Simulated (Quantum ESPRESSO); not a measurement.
# Ag (Silver): vibrational entropy S against temperature, fitted and tested on a withheld row

System: Ag (Silver), 1 Ag in the cell, space group Fm-3m. Cell as run: a = 2.830, b = 2.830, c = 2.830 Å, angles 60.0, 60.0, 60.0°, 1 atoms. From the study “Ag (Silver): electron-phonon coupling”.

Method: DFT LDA, scalar-relativistic, plane waves, PseudoDojo norm-conserving pseudopotentials (Quantum ESPRESSO 7.5). Settings shared by all rows: cutoff 86 Ry, 16×16×16 k-mesh, Marzari-Vanderbilt occupations, smearing width 0.02 Ry, 4×4×4 q-mesh, acoustic sum rule “crystal”, DOS mesh 19×19×19. These are harmonic frequencies at zero temperature: anharmonic shifts and linewidths and thermal expansion are left out.

Harmonic thermodynamic functions per atom, summed over the density of states scaled to three modes an atom; melting is ignored.

Computed values, one withheld:

```tsv
temperature (K)	vibrational entropy S (J/mol-atom/K)
0	0.00
50	5.08
100	15.65
200	30.65
300	40.30
400	47.31
500	52.80
600	57.30
700	?
800	64.44
900	67.36
1000	69.98
```

**Question.** Fit the rows given and predict the vibrational entropy S at temperature = 700 K.

**Law.** At high temperature the harmonic entropy is S = 3R [ln(T/θ₀) + 1] + b/T², with kθ₀ the geometric mean of ħω, so S − 3R ln T is a straight line in 1/T² (3R = 24.943 J/(mol K), T in K). Only rows from 300 K up are used. In symbols, S − 3R ln T = c0 + c1 (10⁴/T²), with vibrational entropy S in J/mol-atom/K.

**Fit.** Least squares on 7 rows: the means are 0.0399084 for 10⁴/T² and -102.217 for S − 3R ln T; the sums about the means are Sxx = 0.00797109 and Sxy = 0.0276042. So c1 = Sxy/Sxx = 3.463 and c0 = -102.217 − c1 × 0.0399084 = -102.355.

```tsv
temperature (K)	10⁴/T²	S − 3R ln T	computed	fit	computed − fit
300	0.11111	-101.9717	40.30	40.302	-0.002
400	0.0625	-102.1375	47.31	47.309	0.001
500	0.04	-102.2135	52.80	52.797	0.003
600	0.027778	-102.2612	57.30	57.302	-0.002
800	0.015625	-102.2969	64.44	64.436	0.004
900	0.012346	-102.3149	67.36	67.363	-0.003
1000	0.01	-102.3229	69.98	69.983	-0.003
```

The intercept is 3R (1 − ln θ₀), so θ₀ = exp(1 − c0/3R) = 165 K, or 114 cm⁻¹.

**Prediction.** At temperature = 700 K, 10⁴/T² = 0.020408, the fit gives S − 3R ln T = -102.2843, so the law predicts 61.122 J/mol-atom/K. The computed value is 61.12 J/mol-atom/K, within one unit of its last digit of the prediction. The row lies between fitted rows, so this is an interpolation.

Measured cost of this study's runs, whether or not they are used above (LDA, Ag, 1 atom, k-mesh 16×16×16, cutoff 86 Ry, q-mesh 4×4×4), on shared hosts:

| program | run | hardware | wall time |
| --- | --- | --- | --- |
| Quantum ESPRESSO's ph.x | phonons by linear response | 4 MPI ranks of Arm Neoverse V1 | 52 min |
| Quantum ESPRESSO's matdyn.x | phonon density of states, Eliashberg function | 1 thread of Arm Neoverse V1 | 27 s |

Each time is that of one step. Some steps read the files of earlier runs, which need not all be listed here.

[Host names and launcher messages were left out of these logs when they were recorded.]

[Logs are printed without paths, hosts, clocks, repeated set-up lines and the standing remarks that a program may print on its own settings, such as how far it seeks lower states.]

[Hosts, paths, dates, database ids (printed as entryN), source tags and the programs' standing remarks are cut or masked in the printed files.]
